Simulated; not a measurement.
Consider EuBi2Ir2, space group I4/mmm.

```cif
data_structure
_symmetry_space_group_name_H-M 'P 1'
_symmetry_Int_Tables_number 1
_cell_length_a 7.5279
_cell_length_b 7.5279
_cell_length_c 7.5279
_cell_angle_alpha 146.843
_cell_angle_beta 146.843
_cell_angle_gamma 47.597
_cell_volume 127.11
loop_
_atom_site_label
_atom_site_type_symbol
_atom_site_fract_x
_atom_site_fract_y
_atom_site_fract_z
_atom_site_occupancy
Eu1 Eu 0.00000 0.00000 0.00000 1
Bi2 Bi 0.62939 0.62939 0.00000 1
Bi3 Bi 0.37061 0.37061 0.00000 1
Ir4 Ir 0.75000 0.25000 0.50000 1
Ir5 Ir 0.25000 0.75000 0.50000 1
```

Level of theory: PBE with U = 7.8 eV on Eu f; plane-wave spin-polarised DFT, collinear, default PAW files, self-consistent single point. Settings: cutoff 420 eV, 14×14×14 k-mesh, Fermi-Dirac occupations, smearing width 0.1 eV, initial order ferro +, supercell matrix ([1, 0, 0], [0, 1, 0], [0, 0, 1]), start orbitals atoms, starting moments 7 0 0 0 0 μB. The run is spin-polarised. Functional: PBE with U = 7.8 eV on Eu f. The 4f shell is half filled, so it carries no orbital moment to first order.

Q: Predict the site moment.

By Hund's rule a half-filled 4f shell holds seven parallel spins, so Eu carries about 7 μB. The site moments add up to 7.05 μB, near the cell's 7.26 μB; the rest lies between the atoms. Symmetry leaves 3 kinds of site among the 5 atoms, and equivalent atoms carry values of equal size. Of the site moment by atom, the largest in size is 7.04 μB, on Eu1.

Site moment by atom:

| atom | site moment (μB) |
| --- | --- |
| Eu1 | 7.04 |
| Bi2 | 0.00 |
| Bi3 | 0.00 |
| Ir4 | 0.01 |
| Ir5 | 0.01 |

Run time: 3.3 min on 2 threads of Arm Neoverse V2, shared host (SCF, PBE+U, spin-polarised, EuBi2Ir2, 5 atoms, k-mesh 14×14×14, cutoff 420 eV).

[Logs and program files are shortened in this print: banners, set-up blocks, solver, clock and traceback lines can be left out without a mark of their own.]

[Logs are printed without paths, hosts, clocks, repeated set-up lines and the standing remarks that a program may print on its own settings, such as how far it seeks lower states.]

[Hosts, paths, dates, database ids (printed as entryN), source tags and the programs' standing remarks are cut or masked in the printed files.]

[Where a cell is said to come from a database of computed structures, the database is the Materials Project.]
